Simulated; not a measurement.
# A Hubbard U under G0W0: Cs2AgBiBr6 (Fm-3m)

Wanted: the sensitivity of G0W0 for Cs2AgBiBr6 (Fm-3m) to the U on Ag d.

Program: an electronic-structure code. Level of theory: G0W0 on a series of starts, plane waves, PAW. Results are calculated unless marked as measured.

**Experimental background.**

- Gap 2.3 eV: optical gap from Tauc plot, spherical microflowers; UV-Vis absorption, Tauc plot; powder (spherical microflowers collected from the supernatant, minor side phases) (“Highly-stable, eco-friendly and selective Cs2AgBiBr6 perovskite-based ozone sensor”, 2024, arxiv:2411.18228).

- Gap 2.18 eV: indirect optical gap from Tauc plot, pristine; UV-vis absorption, Tauc plot; film (pristine spin-coated film, about 140 nm) (“Hydrogenated Cs2AgBiBr6 for significantly improved efficiency of lead-free inorganic double perovskite solar cell”, 2022, pmc:9192601).

- Gap 2.22 eV: optical gap from Tauc plot, faceted microflowers; UV-Vis absorption, Tauc plot; powder (faceted microflowers grown by drop-casting at 80 C, minor side phases) (“Highly-stable, eco-friendly and selective Cs2AgBiBr6 perovskite-based ozone sensor”, 2024, arxiv:2411.18228).

- Gap 2.1 eV: absorption onset from diffuse reflectance (indirect gap), x = 0; diffuse reflectance UV-vis, Kubelka-Munk; powder (ball-milled powder without iron) (“Conduction band tuning by controlled alloying of Fe into Cs2AgBiBr6 double perovskite powders”, 2023, arxiv:2307.12747).

- Gap 2.05 eV: optical gap from Tauc plot, microsheets; UV-Vis absorption, Tauc plot; powder (ligand-free microsheets precipitated at room temperature, minor AgBr and Cs3Bi2Br9 side phases) (“Highly-stable, eco-friendly and selective Cs2AgBiBr6 perovskite-based ozone sensor”, 2024, arxiv:2411.18228).

This is a selection; 4 further reports are not listed.

In doubt: one-shot GW on d or f shells is unsure, so the values of those runs are not to be relied on.

## Step 1: Set-up

Symmetry: Fm-3m, No. 225, cubic system. Conventional cell: a = 11.488 Å, b = 11.488 Å, c = 11.488 Å, α = 90.00°, β = 90.00°, γ = 90.00°. Nearest to Cs lie 12 Br at 4.06 Å. Ag has 6 Br at 2.86 Å nearest. Nearest to Bi lie 6 Br at 2.88 Å. Nearest to Br lie 1 Ag at 2.86 Å and 1 Bi at 2.88 Å and 4 Cs at 4.06 Å. Farther neighbours and most contacts between anions are not listed.

As a file:

```cif
data_structure
_symmetry_space_group_name_H-M 'P 1'
_symmetry_Int_Tables_number 1
_cell_length_a 8.1235
_cell_length_b 8.1235
_cell_length_c 8.1235
_cell_angle_alpha 60.000
_cell_angle_beta 60.000
_cell_angle_gamma 60.000
_cell_volume 379.06
loop_
_atom_site_label
_atom_site_type_symbol
_atom_site_fract_x
_atom_site_fract_y
_atom_site_fract_z
_atom_site_occupancy
Cs1 Cs 0.75000 0.75000 0.75000 1
Cs2 Cs 0.25000 0.25000 0.25000 1
Ag3 Ag 0.50000 0.50000 0.50000 1
Bi4 Bi 0.00000 0.00000 0.00000 1
Br5 Br 0.74919 0.25081 0.25081 1
Br6 Br 0.25081 0.25081 0.74919 1
Br7 Br 0.25081 0.74919 0.74919 1
Br8 Br 0.25081 0.74919 0.25081 1
Br9 Br 0.74919 0.25081 0.74919 1
Br10 Br 0.74919 0.74919 0.25081 1
```

The cell and positions are those that the Materials Project relaxed with its own functionals (PBE, PBE+U or r2SCAN), kept fixed. Spin-orbit coupling is left out unless a step names it.

## Step 2: Start PBE

G0W0 replaces the xc potential by the self-energy, built once from these orbitals. Only a window of levels is corrected, while the sums run over the empty bands that the input names. This step takes PAW set soft_1 files.

This step: G0W0 on PBE, plane waves, PAW; PAW set soft_1.

input.yaml

```yaml
crystal:
  lattice:
    - [0.0, 5.744148, 5.744148]
    - [5.744148, 0.0, 5.744148]
    - [5.744148, 5.744148, 0.0]
  atoms:
    - { symbol: Cs, position: [0.75, 0.75, 0.75] }
    - { symbol: Cs, position: [0.25, 0.25, 0.25] }
    - { symbol: Ag, position: [0.5, 0.5, 0.5] }
    - { symbol: Bi, position: [0.0, 0.0, 0.0] }
    - { symbol: Br, position: [0.749194, 0.250806, 0.250806] }
    - { symbol: Br, position: [0.250806, 0.250806, 0.749194] }
    - { symbol: Br, position: [0.250806, 0.749194, 0.749194] }
    - { symbol: Br, position: [0.250806, 0.749194, 0.250806] }
    - { symbol: Br, position: [0.749194, 0.250806, 0.749194] }
    - { symbol: Br, position: [0.749194, 0.749194, 0.250806] }
kpoints:
  mp_grid: { grid: [2, 2, 2] }
hamiltonian:
  xc: pbe
  pseudopotentials: { kind: paw, paw: { folder: soft_1 } }
scf:
  occupations: { method: fixed }
gw:
  n_empty_bands: 993
  ecut_chi: 110.0
  qp_bands: [v3, c3]
  qp_kpoints: band_edges
  screening: { model: contour_deformation }
```

On the command line:

```sh
> dft run input.yaml --threads 2 --pin off --max-ram 92160MiB --backend cuda --events-out ev --progress --plain --runs-dir out --devices 1 --max-vram 13GiB
```

Numbers of over 12 decimals in the logs are rounded to 6 here.

The program printed:

```text
GPUs: using 1 of 1 available (devices: 1).
Engine: dft, x86_64-unknown-linux-gnu
Pseudopotentials: kind: paw
Pseudopotential: Cs, paw, valence charge 9, recommended cutoff 420 eV (normal), soft_1/Cs.paw
Pseudopotential: Ag, paw, valence charge 19, recommended cutoff 420 eV (normal), soft_1/Ag.paw
Pseudopotential: Bi, paw, valence charge 15, recommended cutoff 420 eV (normal), soft_1/Bi.paw
Pseudopotential: Br, paw, valence charge 7, recommended cutoff 420 eV (normal), soft_1/Br.paw
Functional definition: PBE
  parameter kappa = 0.804
  parameter beta = 0.066725
  exchange = pbe_x(kappa = kappa, mu = beta*pi^2/3)
  correlation = pbe_c(beta = beta)
device memory: the entry about to start is reckoned to put 3.3 GiB on a device that reports 37.1 GiB free (of which the cap on the GPU budget leaves the run 13.0 GiB)
GPU FFT provider: cuFFT
GPU libraries: cuBLAS 13.8.2, cuFFT 12.4.0, cuSOLVER 12.3.4
Crystal: 10 atoms, lattice volume = 379.059 Å³
Basis set: ecut = 420 eV, 7391 PW (Γ)
Bands: 57, of which v1, the nominal top of the filled ones, is band 47 counted from 1 (46 counted from 0)
Symmetry: 48 space group operations
Space group: Fm-3m (ITA 225), of the structure as read, at distance tolerance 7.2e-5 Å
k-points: 3 of 8
Non-local potential: Cs, projectors of the file, l = 0: 3, l = 1: 2, l = 2: 2, l = 3: 2
Non-local potential: Ag, projectors of the file, l = 0: 3, l = 1: 2, l = 2: 2, l = 3: 1
Non-local potential: Bi, projectors of the file, l = 0: 2, l = 1: 2, l = 2: 2, l = 3: 1
Non-local potential: Br, projectors of the file, l = 0: 2, l = 1: 2, l = 2: 2
PAW form: soft (Blöchl's): semilocal exchange-correlation on the pseudo side does not see the compensation charge
PAW one-centre angular grid: Cs, 194 points (default); XC on 64 Gauss nodes
PAW one-centre angular grid: Ag, 590 points (default); XC on 64 Gauss nodes
PAW one-centre angular grid: Bi, 590 points (default); XC on 64 Gauss nodes
PAW one-centre angular grid: Br, 110 points (default); XC on 64 Gauss nodes
Initial density: superposition of atomic densities (chi_scale 0.1, normalization cell, long waves kept (reshape's long-wave potential 0.00 eV rms))
Initial wavefunctions: pseudopotential atomic-orbital guess
GPU buffer pool allocated for 216000 grid points (all kernels)
GPU transforms: local potential and band sums: pruned to the plane-wave sphere, on 54×60×60
Functional: x = pbe(κ = 0.804, μ = 0.219515), c = pbe(β = 0.066725)
SCF iter   1: F=—  HF=-48044.532297 eV  |F-HF|=—  |Δ(HF+E_count)|=         —  Δρ=2.81e-2  dr2=6.00e0  ethr=3.10e-3  ⟨swp⟩=5.0  Hψ=571  notcnv=0  defer=17
preconditioner: auto → Resta (q_TF=auto, 2.163 Å⁻¹)  ε∞=3.7  [insulator: Δε(μ)=1.520 eV  Ē_g=9.863 eV  n_scr=58 (ndim 8)  ℏωp=16.2 eV  f_vac=0.014  ε∞_Penn≈3.7]
SCF iter   2: F=—  HF=-48042.747902 eV  |F-HF|=—  |Δ(HF+E_count)|=    1.78e0  Δρ=1.16e-2  dr2=1.34e0  ethr=3.10e-3  ⟨swp⟩=3.0  Hψ=354  notcnv=0  defer=22
SCF iter   3: F=—  HF=-48042.238423 eV  |F-HF|=—  |Δ(HF+E_count)|=   5.09e-1  Δρ=5.17e-3  dr2=2.81e-1  ethr=1.42e-3  ⟨swp⟩=2.0  Hψ=285  notcnv=0  defer=23
SCF iter   4: F=—  HF=-48042.119058 eV  |F-HF|=—  |Δ(HF+E_count)|=   1.19e-1  Δρ=2.01e-3  dr2=3.12e-2  ethr=2.99e-4  ⟨swp⟩=3.0  Hψ=302  notcnv=0  defer=22
SCF iter   5: F=—  HF=-48042.114168 eV  |F-HF|=—  |Δ(HF+E_count)|=   4.89e-3  Δρ=7.24e-4  dr2=2.22e-3  ethr=3.32e-5  ⟨swp⟩=2.7  Hψ=306  notcnv=0  defer=22
SCF iter   6: F=—  HF=-48042.114570 eV  |F-HF|=—  |Δ(HF+E_count)|=   4.02e-4  Δρ=1.14e-4  dr2=6.96e-5  ethr=2.36e-6  ⟨swp⟩=2.0  Hψ=315  notcnv=0  defer=22
SCF iter   7: F=—  HF=-48042.114644 eV  |F-HF|=—  |Δ(HF+E_count)|=   7.46e-5  Δρ=5.09e-5  dr2=1.04e-5  ethr=7.41e-8  ⟨swp⟩=2.0  Hψ=287  notcnv=0  defer=22
SCF iter   8: F=—  HF=-48042.114647 eV  |F-HF|=—  |Δ(HF+E_count)|=   2.99e-6  Δρ=9.52e-6  dr2=4.82e-7  ethr=1.11e-8  ⟨swp⟩=2.0  Hψ=292  notcnv=0  defer=22
SCF iter   9: F=-48042.114648 eV  HF=-48042.114648 eV  |F-HF|=5.94e-9  |Δ(HF+E_count)|=   5.80e-7  Δρ=2.13e-6  dr2=2.33e-8  ethr=1.06e-10  ⟨swp⟩=17.3  Hψ=892  notcnv=0
SCF 1 converged in 9 iterations: F = -48042.114648 eV  dr2 = 2.33e-8
[...]
device memory: the entry about to start is reckoned to put 4.0 GiB (of the 4.0 GiB reckoned in all, the device holds 0.1 GiB already) on a device that reports 37.0 GiB free (of which the cap on the GPU budget leaves the run 13.0 GiB)
NSCF: frozen V_eff on 3 k-points
[...]
device memory: the entry about to start is reckoned to put 6.4 GiB on a device that reports 37.1 GiB free (of which the cap on the GPU budget leaves the run 13.0 GiB)
NSCF: frozen V_eff on 3 k-points
G₀W₀ screening: q 1/3
[... further progress lines ...]
device memory: the entry about to start is reckoned to put 1.4 GiB on a device that reports 40.1 GiB free (of which the cap on the GPU budget leaves the run 13.0 GiB)
NSCF: frozen V_eff on 1 k-points
device memory: the entry about to start is reckoned to put 1.4 GiB on a device that reports 47.7 GiB free (of which the cap on the GPU budget leaves the run 13.0 GiB)
NSCF: frozen V_eff on 1 k-points
SCF converged after 9 iterations
Free energy (F): -48042.114648 eV
Harris-Foulkes:  -48042.114648 eV  (|F-HF|=5.94e-9)
Internal energy: -48042.114648 eV  (E = F + TS)
E sigma→0 (E₀):  -48042.114648 eV
Fermi energy:    3.590328 eV
--- Per-component energies (eV) ---
  E_band       = -852.361267
  E_kinetic    = 1795.321902
  E_local      = -8058.077911  (includes V_loc(G=0)·N_el)
  E_nonlocal   = 797.273124
  E_hartree    = 3355.691507
  E_xc         = -1850.907399
  E_vxc        = -1259.749714  (∫ρ·V_xc dr)
  E_paw        = -38620.703669  (= ΣΔE_a)
  E_vpaw       = -838.499854  (= ΣTr[D̂ρ^β])
  E_aug_tail   = 0.000597  (compensation charges beyond the density's cutoff)
  E_ewald      = -5460.712800
  E_smearing   = -0.000000  (= −TS)
  E_closure    = 0.000000  (closes the sum)
  Σ components = -48042.114648   (vs F -48042.114648, Δ=0.00e0)
--- Band table (eV) ---
  k-point 0: bands = [... 43 lower, 2.6154, 2.6154, 3.0315, 3.0315, 5.9258, 5.9258, 5.9258, 7.2895, ... 6 higher]
  k-point 1: bands = [... 43 lower, 2.3447, 2.3487, 2.5426, 2.5426, 4.9033, 7.1273, 7.1273, 8.6309, ... 6 higher]
  k-point 2: bands = [... 43 lower, 2.2819, 2.6014, 3.0268, 3.5903, 6.3527, 6.3527, 6.6682, 7.8291, ... 6 higher]
--- G₀W₀: contour deformation, 7 samples at zero and on the imaginary axis and 1 off it, 8 q-points, 993 empty bands' worth ---
  eigenvalues of the whole cell's RPA ε∞ on this k-mesh (on a slab, of 1 + 4πα/V) = 5.5200, 5.5200, 5.5200; static W/v taken at q = 0 is 0.181160
  bands read: the sum over 1040 bands ends inside a degenerate multiplet in 1 slot, whose members it reads at an even weight; the widest, k=0: bands 1039 to 1041 (counted from 1) at 2/3 each
  gw.qp_kpoints: band_edges: 3 of 3 stored k-points solved, in 1 pass; an edge of the gap read off the rows below is read off those points alone
    ik  band        ε_KS         Σx   Σc(E_QP)       V_xc       Z   E_QP_lin       E_QP  E_QP is
     0    45      2.6154   -19.7616     2.7975   -15.9032  0.7351     1.5180     1.5544  root
     0    46      3.0315   -26.1968     3.2320   -22.2084  0.7327     2.2591     2.2752  root
     0    47      3.0315   -26.1968     3.2320   -22.2084  0.7327     2.2591     2.2752  root
     0    48      5.9258    -9.4843    -3.4228   -13.2598  0.7697     6.2811     6.2785  root
     0    49      5.9258    -9.4843    -3.4228   -13.2598  0.7697     6.2811     6.2785  root
     0    50      5.9258    -9.4843    -3.4228   -13.2598  0.7697     6.2811     6.2785  root
     1    45      2.3487   -18.6836     1.8974   -16.0072  0.7429     1.5522     1.5697  root
     1    46      2.5426   -22.4643     3.1065   -18.4236  0.7282     1.5814     1.6084  root
     1    47      2.5426   -22.4643     3.1065   -18.4236  0.7282     1.5814     1.6084  root
     1    48      4.9033    -9.5760    -3.4505   -13.3582  0.7754     5.2370     5.2350  root
     1    49      7.1273   -12.3613    -3.4684   -16.2657  0.7253     7.5576     7.5633  root
     1    50      7.1273   -12.3613    -3.4684   -16.2657  0.7253     7.5576     7.5633  root
     2    45      2.6014   -19.7100     2.7927   -15.8566  0.7350     1.5040     1.5406  root
     2    46      3.0268   -26.2044     3.2379   -22.2097  0.7324     2.2537     2.2700  root
     2    47      3.5903   -24.2256     2.4263   -21.1345  0.7464     2.9151     2.9256  root
     2    48      6.3527   -10.3402    -3.5075   -14.2409  0.7596     6.7497     6.7458  root
     2    49      6.3527   -10.3402    -3.5075   -14.2409  0.7596     6.7497     6.7458  root
     2    50      6.6682   -10.8326    -3.6002   -14.8577  0.7511     7.0985     7.0930  root
```

Wall time 18 s (1 × NVIDIA H100 80GB HBM3 (shared by 6 runs) with 2 threads of AMD EPYC 7R13 (Zen 3), shared host); peak memory 2.2 GiB.

Reading the cycles: dr2 is the Hartree energy of the density residual (eV), the measure of convergence; HF is the Harris–Foulkes estimate of the energy, which meets the free energy F at convergence.

This step gave:

```yaml
bands_summed: 1040
rpa_eps_infinity_on_this_mesh_eigenvalues: 5.520, 5.520, 5.520
plane_waves_in_the_screening_matrix: 965
q_points_in_the_mesh: 8
g0w0_gap_on_the_mesh: 2.309 eV
k_of_the_valence_top: 0, -0.5, -0.5
k_of_the_conduction_bottom: 0, 0, -0.5
starting_gap_on_the_mesh: 1.313 eV
z_at_the_valence_top: 0.7464
z_at_the_conduction_bottom: 0.7754
least_direct_g0w0_gap_on_the_computed_points: 3.627 eV
```

The gap on the mesh goes from 1.31 eV to 2.31 eV, a correction of +1.00 eV. Between the two edge states, bare exchange in place of the xc potential would open the gap by 6.87 eV, and correlation takes back 5.88 eV.

## Step 3: Start PBE+U(Ag-d,1)

A Hubbard term shifts the chosen shell in the start, and with it the screening and the orbitals.

This step: G0W0 on PBE+U, plane waves, PAW; PAW set soft_1.

Edit input.yaml of step 2 so:

```diff
@@ -20,2 +20,5 @@
   xc: pbe
+  hubbard:
+    projectors: ortho-atomic
+    sites: [{ species: Ag, l: d, u_eff: 1.0 }]
   pseudopotentials: { kind: paw, paw: { folder: soft_1 } }
```

The program printed:

```text
GPUs: using 1 of 1 available (devices: 1).
[...]
GPU FFT provider: cuFFT
GPU libraries: cuBLAS 13.8.2, cuFFT 12.4.0, cuSOLVER 12.3.4
Crystal: 10 atoms, lattice volume = 379.059 Å³
Basis set: ecut = 420 eV, 7391 PW (Γ)
Bands: 57, of which v1, the nominal top of the filled ones, is band 47 counted from 1 (46 counted from 0)
Symmetry: 48 space group operations
[...]
k-points: 3 of 8
[...]
GPU buffer pool allocated for 216000 grid points (all kernels)
[...]
SCF iter   1: F=—  HF=-48044.502577 eV  |F-HF|=—  |Δ(HF+E_count)|=         —  Δρ=2.81e-2  dr2=6.00e0  ethr=3.10e-3  ⟨swp⟩=5.0  Hψ=571  notcnv=0  defer=17
[...]
SCF iter   9: F=-48042.079641 eV  HF=-48042.079641 eV  |F-HF|=9.24e-9  |Δ(HF+E_count)|=   4.47e-7  Δρ=1.92e-6  dr2=1.95e-8  ethr=1.06e-10  ⟨swp⟩=17.3  Hψ=890  notcnv=0
SCF 1 converged in 9 iterations: F = -48042.079641 eV  dr2 = 1.95e-8
[...]
Occupation matrices written to <dir>
[...]
0    45      2.6147   -19.7614     2.7868   -15.9031  0.7366     1.5069     1.5433  root
     0    46      2.8950   -25.1584     2.9786   -21.4970  0.7385     2.2000     2.2123  root
     0    47      2.8950   -25.1584     2.9786   -21.4970  0.7385     2.2000     2.2123  root
     0    48      5.9243    -9.4843    -3.4155   -13.2655  0.7720     6.2928     6.2900  root
     0    49      5.9243    -9.4843    -3.4155   -13.2655  0.7720     6.2928     6.2900  root
     0    50      5.9243    -9.4843    -3.4155   -13.2655  0.7720     6.2928     6.2900  root
     1    45      2.3489   -18.6832     1.8847   -16.0081  0.7448     1.5411     1.5585  root
     1    46      2.4844   -21.3647     2.9281   -17.4922  0.7332     1.5112     1.5400  root
[...]
2    47      3.4965   -23.4444     2.2296   -20.6038  0.7510     2.8771     2.8854  root
     2    48      6.3503   -10.3393    -3.4987   -14.2456  0.7625     6.7620     6.7579  root
     2    49      6.3503   -10.3393    -3.4987   -14.2456  0.7625     6.7620     6.7579  root
     2    50      6.6651   -10.8310    -3.5897   -14.8614  0.7544     7.1114     7.1059  root
[key lines of the parts left out:]
SCF converged after 9 iterations
Free energy (F): -48042.079641 eV
Fermi energy:    3.496458 eV
```

The job ended after 19 s (1 × NVIDIA H100 80GB HBM3 (shared by 6 runs) with 2 threads; peak memory 2.2 GiB; 22 s of CPU time).

Numbers from this step:

* bands summed: 1040
* RPA ε∞ on this mesh (eigenvalues): 5.370, 5.370, 5.370
* plane waves in the screening matrix: 965
* q-points in the mesh: 8
* G0W0 gap on the mesh: 2.365 eV
* k of the valence top: 0, -0.5, -0.5
* k of the conduction bottom: 0, 0, -0.5
* starting gap on the mesh: 1.409 eV
* Z at the valence top: 0.7510
* Z at the conduction bottom: 0.7777
* least direct G0W0 gap on the computed points: 3.692 eV

Against the run with 2×2×2 mesh, 993 empty bands, screening to 110 eV, PAW set soft_1 files on PBE, the gap moves by +0.06 eV, while the start moved by +0.10 eV.

(Part 1 of 2 ends here.)

[Paths, hosts, dates, memory and timing lines, banners, echoed tables and standing remarks are left out of the program output.]

[Logs are printed without paths, hosts, clocks, repeated set-up lines and the standing remarks that a program may print on its own settings, such as how far it seeks lower states.]

[Runs of the session that timed out or met a known fault of the program may be left out.]

[Cells called generated may have been cut or substituted from an entry of the Crystallography Open Database or the Materials Project.]

[Hosts, paths, dates, database ids (printed as entryN), source tags and the programs' standing remarks are cut or masked in the printed files.]
